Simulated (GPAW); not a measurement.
## BN: what the settings do to the optical spectrum

How far do the settings move the optical read-outs of BN? The cell comes from an older database entry, whose edges can differ from later determinations, mostly by under a per cent.

Main program and level: GPAW 26.7.0; DFT, PBE, plane-wave PAW (GPAW data sets), scalar-relativistic, RPA, optical limit.

Report form: the programs' logs are mostly left out.

The database entry behind the starting cell differs from later determinations by our own check (about 0.3 % short, minor phase), so it need not match the best structure at ambient conditions.

## (1) Starting point

It takes space group P6_3/mmc (No. 194, hexagonal). Conventional cell: a = 2.498 Å, b = 2.498 Å, c = 6.636 Å, α = 90.00°, β = 90.00°, γ = 120.00°. Nearest to N lie 3 B at 1.44 Å. B has 3 N at 1.44 Å nearest. Farther neighbours and most contacts between anions are not listed.

Coordinates:

```
N B
1.0
     2.49824    0.00000    0.00000
    -1.24912    2.16354    0.00000
     0.00000    0.00000    6.63570
N B
2 2
Direct
  0.66667 0.33333 0.25000
  0.33333 0.66667 0.75000
  0.66667 0.33333 0.75000
  0.33333 0.66667 0.25000
```

## (2) Dielectric function, RPA

Local fields let the induced charge screen the field inside the cell, which as a rule lowers ε, most along directions where the density is uneven.

Contents of df.py:

```python
from gpaw.response.df import DielectricFunction

df = DielectricFunction('full.gpw', frequencies={'type': 'nonlinear', 'domega0': 0.03, 'omega2': 8},
                        ecut=70,
                        eta=0.12,
                        nbands=30,
                        txt='df.txt')
for direction in ['x', 'z']:
    df.get_dielectric_function(xc='RPA', direction=direction, filename=f'df_{direction}.csv')
```

On the command line:

```console
$ OMP_NUM_THREADS=1 python df.py
```

The job ended after 10 s (1 thread of Arm Neoverse V1, shared host; peak memory 0.26 GiB).

Read-outs, printed or worked out from the files:

```
electronic dielectric constant ε∞, mean over x, y and z (by symmetry where fewer were run) : 3.914
main peak of Im epsilon, first axis                                                        : 5.900 eV
centre of weight of the strongest loss peak in the window                                  : 8.022 eV
```

The Im ε has structure finer than the step of the table below, so its rows give means over 0.5 eV, whole bins alone (the curve runs from 0 to 14.0 eV). Peaks (eV: height): E ∥ x 5.92: 11.9; E ∥ z 4.89: 1.18, 10.31: 6.29.

Values under the direct gap are tails of Lorentzian lines. Table of Im ε by photon energy; means over each step:

```csv
photon energy (eV),E ∥ x,E ∥ z
0.5,0.00850,0.00195
1.0,0.0178,0.00404
1.5,0.0289,0.00645
2.0,0.0433,0.00945
2.5,0.0640,0.0136
3.0,0.0972,0.0200
3.5,0.160,0.0321
4.0,0.323,0.0657
4.5,1.56,0.378
5.0,5.33,1.05
5.5,8.25,1.03
6.0,9.48,0.740
6.5,4.98,0.532
7.0,3.05,0.497
7.5,2.41,0.388
8.0,1.28,0.327
8.5,1.27,0.375
9.0,1.02,0.559
9.5,0.661,1.77
10.0,0.724,3.69
10.5,0.702,4.39
11.0,0.724,2.80
11.5,0.820,2.28
12.0,0.836,2.19
12.5,1.02,1.36
13.0,3.11,1.27
13.5,6.08,1.18
```

## (3) Scissors of 2 eV

A scissors shift moves all empty bands up rigidly, as a cheap stand-in for the quasiparticle correction.

df.py, as its differences from that of step 2:

```diff
@@ -6,2 +6,3 @@
                         nbands=30,
+                        eshift=2,
                         txt='df.txt')
```

On the command line:

```console
$ OMP_NUM_THREADS=1 python df.py
```

Elapsed: 10 s, on 1 thread; peak memory 0.26 GiB.

Numbers from this step:

```
electronic dielectric constant ε∞, mean over x, y and z (by symmetry where fewer were run) : 3.379
main peak of Im epsilon, first axis                                                        : 7.895 eV
centre of weight of the strongest loss peak in the window                                  : 10.17 eV
```

The runs together, line E ∥ x. The Im ε, E ∥ x by photon energy; read off at these points:

```csv
photon energy (eV),base run,scissors of 2 eV
0.00,0,0
0.50,0.00847,0.00365
1.00,0.0177,0.00746
1.50,0.0287,0.0116
2.00,0.0431,0.0164
2.50,0.0635,0.0221
3.00,0.0961,0.0292
3.50,0.157,0.0386
4.00,0.307,0.0516
4.50,1.17,0.0710
5.00,5.07,0.103
5.50,7.15,0.163
5.92,11.8,0.276
6.00,10.4,0.313
6.50,5.05,1.19
7.00,2.84,5.10
7.50,2.79,7.18
7.91,1.23,11.9
8.00,1.23,10.5
8.50,1.27,5.10
9.00,1.07,2.89
9.50,0.634,2.79
10.00,0.728,1.24
10.50,0.691,1.29
11.00,0.762,1.08
11.50,0.826,0.642
12.00,0.787,0.730
12.50,0.870,0.696
13.00,3.06,0.770
13.50,6.08,0.827
```

ε∞ goes from 3.91 to 3.38, the main peak goes from 5.90 to 7.90 eV and the centre of weight of the strongest loss peak goes from 8.02 to 10.2 eV, at about the same cost.

## (4) Scissors of 3 eV

df.py, as its differences from that of step 3:

```diff
@@ -6,3 +6,3 @@
                         nbands=30,
-                        eshift=2,
+                        eshift=3,
                         txt='df.txt')
```

On the command line:

```console
$ OMP_NUM_THREADS=1 python df.py
```

The job ended after 10 s (1 thread; peak memory 0.26 GiB).

Numbers from this step:

```
electronic dielectric constant ε∞, mean over x, y and z (by symmetry where fewer were run) : 3.188
main peak of Im epsilon, first axis                                                        : 8.896 eV
centre of weight of the strongest loss peak in the window                                  : 11.21 eV
```

The runs together, line E ∥ x. Table of Im ε, E ∥ x by photon energy; read off at these points:

```csv
photon energy (eV),base run,scissors of 3 eV
0.00,0,0
0.50,0.00847,0.00261
1.00,0.0177,0.00531
1.50,0.0287,0.00821
2.00,0.0431,0.0114
2.50,0.0635,0.0151
3.00,0.0961,0.0194
3.50,0.157,0.0248
4.00,0.307,0.0316
4.50,1.17,0.0407
5.00,5.07,0.0536
5.50,7.15,0.0728
5.92,11.8,0.0982
6.00,10.4,0.105
6.50,5.05,0.165
7.00,2.84,0.315
7.50,2.79,1.19
8.00,1.23,5.11
8.50,1.27,7.27
8.89,1.25,11.9
9.00,1.07,10.5
9.50,0.634,5.06
10.00,0.728,2.91
10.50,0.691,2.78
11.00,0.762,1.24
11.50,0.826,1.29
12.00,0.787,1.08
12.50,0.870,0.643
13.00,3.06,0.733
13.50,6.08,0.697
```

ε∞ goes from 3.91 to 3.19, the main peak goes from 5.90 to 8.90 eV and the centre of weight of the strongest loss peak goes from 8.02 to 11.2 eV, at about the same cost.

## (5) ALDA kernel

The adiabatic LDA kernel adds short-range exchange and correlation to the response; in crystals it binds no excitons.

This step: DFT, PBE, plane-wave PAW (GPAW data sets), scalar-relativistic, linear-response TDDFT with the ALDA kernel, optical limit (GPAW 26.7.0).

Contents of df.py:

```python
from gpaw.response.df import DielectricFunction

df = DielectricFunction('full.gpw', frequencies={'type': 'nonlinear', 'domega0': 0.03, 'omega2': 8},
                        ecut=70,
                        eta=0.12,
                        nbands=30,
                        txt='df.txt')
for direction in ['x', 'z']:
    df.get_dielectric_function(xc='ALDA', direction=direction, filename=f'df_{direction}.csv')
```

On the command line:

```console
$ OMP_NUM_THREADS=1 python df.py
```

Wall time 13 s (1 thread); peak memory 0.38 GiB.

Read-outs, printed or worked out from the files:

| Item | Value |
| --- | --- |
| electronic dielectric constant ε∞, mean over x, y and z (by symmetry where fewer were run) | 4.038 |
| main peak of Im epsilon, first axis | 5.873 eV |
| centre of weight of the strongest loss peak in the window | 8.010 eV |

The runs together, line E ∥ x. The Im ε, E ∥ x by photon energy; read off at these points:

```csv
photon energy (eV),base run,ALDA kernel
0.00,0,0
0.50,0.00847,0.00902
1.00,0.0177,0.0189
1.50,0.0287,0.0307
2.00,0.0431,0.0461
2.50,0.0635,0.0682
3.00,0.0961,0.104
3.50,0.157,0.171
4.00,0.307,0.339
4.50,1.17,1.34
5.00,5.07,5.80
5.50,7.15,7.92
5.87,11.8,12.2
5.92,11.8,12.0
6.00,10.4,10.2
6.50,5.05,5.02
7.00,2.84,2.74
7.50,2.79,2.72
8.00,1.23,1.20
8.50,1.27,1.25
9.00,1.07,1.02
9.50,0.634,0.629
10.00,0.728,0.720
10.50,0.691,0.673
11.00,0.762,0.767
11.50,0.826,0.825
12.00,0.787,0.800
12.50,0.870,0.899
13.00,3.06,3.31
13.50,6.08,6.38
```

ε∞ goes from 3.91 to 4.04, the main peak goes from 5.90 to 5.87 eV and the centre of weight of the strongest loss peak hardly moves (8.022 to 8.010 eV), at 1.3 times the base run's time.

## (6) ALDA kernel with scissors of 0.5 eV

ALDA on top of RPA lets exchange and correlation respond too.

df.py, as its differences from that of step 5:

```diff
@@ -6,2 +6,3 @@
                         nbands=30,
+                        eshift=0.5,
                         txt='df.txt')
```

On the command line:

```console
$ OMP_NUM_THREADS=1 python df.py
```

It took 13 s on 1 thread; peak memory 0.38 GiB.

Numbers from this step:

| Item | Value |
| --- | --- |
| electronic dielectric constant ε∞, mean over x, y and z (by symmetry where fewer were run) | 3.866 |
| main peak of Im epsilon, first axis | 6.376 eV |
| centre of weight of the strongest loss peak in the window | 8.553 eV |

The runs together, line E ∥ x. The Im ε, E ∥ x by photon energy; read off at these points:

```csv
photon energy (eV),base run,ALDA kernel with scissors of 0.5 eV
0.00,0,0
0.50,0.00847,0.00707
1.00,0.0177,0.0147
1.50,0.0287,0.0235
2.00,0.0431,0.0345
2.50,0.0635,0.0493
3.00,0.0961,0.0710
3.50,0.157,0.106
4.00,0.307,0.173
4.50,1.17,0.341
5.00,5.07,1.35
5.50,7.15,5.82
5.92,11.8,7.84
6.00,10.4,7.94
6.39,4.74,12.1
6.50,5.05,10.3
7.00,2.84,5.01
7.50,2.79,2.73
8.00,1.23,2.71
8.50,1.27,1.21
9.00,1.07,1.25
9.50,0.634,1.03
10.00,0.728,0.632
10.50,0.691,0.720
11.00,0.762,0.673
11.50,0.826,0.769
12.00,0.787,0.824
12.50,0.870,0.799
13.00,3.06,0.897
13.50,6.08,3.32
```

ε∞ goes from 3.91 to 3.87, the main peak goes from 5.90 to 6.38 eV and the centre of weight of the strongest loss peak goes from 8.02 to 8.55 eV, at 1.3 times the base run's time. Kernel and scissors change together here, so their effects are mixed.

## (7) ALDA kernel with scissors of 1 eV

df.py, as its differences from that of step 6:

```diff
@@ -6,3 +6,3 @@
                         nbands=30,
-                        eshift=0.5,
+                        eshift=1,
                         txt='df.txt')
```

On the command line:

```console
$ OMP_NUM_THREADS=1 python df.py
```

The job ended after 13 s (1 thread; peak memory 0.38 GiB).

Read-outs, printed or worked out from the files:

| Property | Result |
| --- | --- |
| electronic dielectric constant ε∞, mean over x, y and z (by symmetry where fewer were run) | 3.716 |
| main peak of Im epsilon, first axis | 6.871 eV |
| centre of weight of the strongest loss peak in the window | 9.093 eV |

The runs together, line E ∥ x. The Im ε, E ∥ x by photon energy; read off at these points:

```csv
photon energy (eV),base run,ALDA kernel with scissors of 1 eV
0.00,0,0
0.50,0.00847,0.00567
1.00,0.0177,0.0117
1.50,0.0287,0.0185
2.00,0.0431,0.0268
2.50,0.0635,0.0373
3.00,0.0961,0.0517
3.50,0.157,0.0730
4.00,0.307,0.108
4.50,1.17,0.175
5.00,5.07,0.343
5.50,7.15,1.35
5.92,11.8,5.24
6.00,10.4,5.82
6.50,5.05,7.90
6.87,3.42,12.2
7.00,2.84,10.2
7.50,2.79,5.03
8.00,1.23,2.77
8.50,1.27,2.70
9.00,1.07,1.21
9.50,0.634,1.26
10.00,0.728,1.02
10.50,0.691,0.633
11.00,0.762,0.720
11.50,0.826,0.674
12.00,0.787,0.765
12.50,0.870,0.822
13.00,3.06,0.800
13.50,6.08,0.908
```

ε∞ goes from 3.91 to 3.72, the main peak goes from 5.90 to 6.87 eV and the centre of weight of the strongest loss peak goes from 8.02 to 9.09 eV, at 1.3 times the base run's time. Kernel and scissors change together here, so their effects are mixed.

## (8) Runs side by side

Times are for 1 thread of Arm Neoverse V1, shared host. Results by setting:

```csv
no.,run,"electronic dielectric constant ε∞, mean over x, y and z (by symmetry where fewer were run)","main peak of Im epsilon, first axis (eV)",centre of weight of the strongest loss peak in the window (eV),time,memory (GiB)
1,"dielectric function, RPA",3.914,5.900,8.022,10 s,0.26
2,scissors of 2 eV,3.379,7.895,10.17,10 s,0.26
3,scissors of 3 eV,3.188,8.896,11.21,10 s,0.26
4,ALDA kernel,4.038,5.873,8.010,13 s,0.38
5,ALDA kernel with scissors of 0.5 eV,3.866,6.376,8.553,13 s,0.38
6,ALDA kernel with scissors of 1 eV,3.716,6.871,9.093,13 s,0.38
```

## (9) Outcome

```json
{
  "electronic dielectric constant ε∞, mean over x, y and z (by symmetry where fewer were run) (RPA)": "3.91",
  "main peak of Im epsilon, first axis": "5.90 eV",
  "centre of weight of the strongest loss peak in the window, first axis": "8.02 eV"
}
```

ε∞ moves most in “scissors of 3 eV” (-19 %), “scissors of 2 eV” (-14 %) and “ALDA kernel with scissors of 1 eV” (-5 %). Local fields change the static value along x from 4.83 to 4.60 (-5 %). Across the runs of step 8 the electronic dielectric constant ε∞, mean over x, y and z (by symmetry where fewer were run) runs from 3.19 (scissors of 3 eV) to 4.04 (ALDA kernel). In the base spectrum excitons and phonon-assisted transitions are missing; PBE gaps are as a rule too small, which pulls the onset down and ε∞ up. The sum runs over mesh points, so small or evenly spaced maxima can still be ripples of the mesh.

[Machine, clock and banner lines and Python warnings are left out of the logs.]

[Logs are printed without paths, hosts, clocks, repeated set-up lines and the standing remarks that a program may print on its own settings, such as how far it seeks lower states.]

[Hosts, paths, dates, database ids (printed as entryN), source tags and the programs' standing remarks are cut or masked in the printed files.]
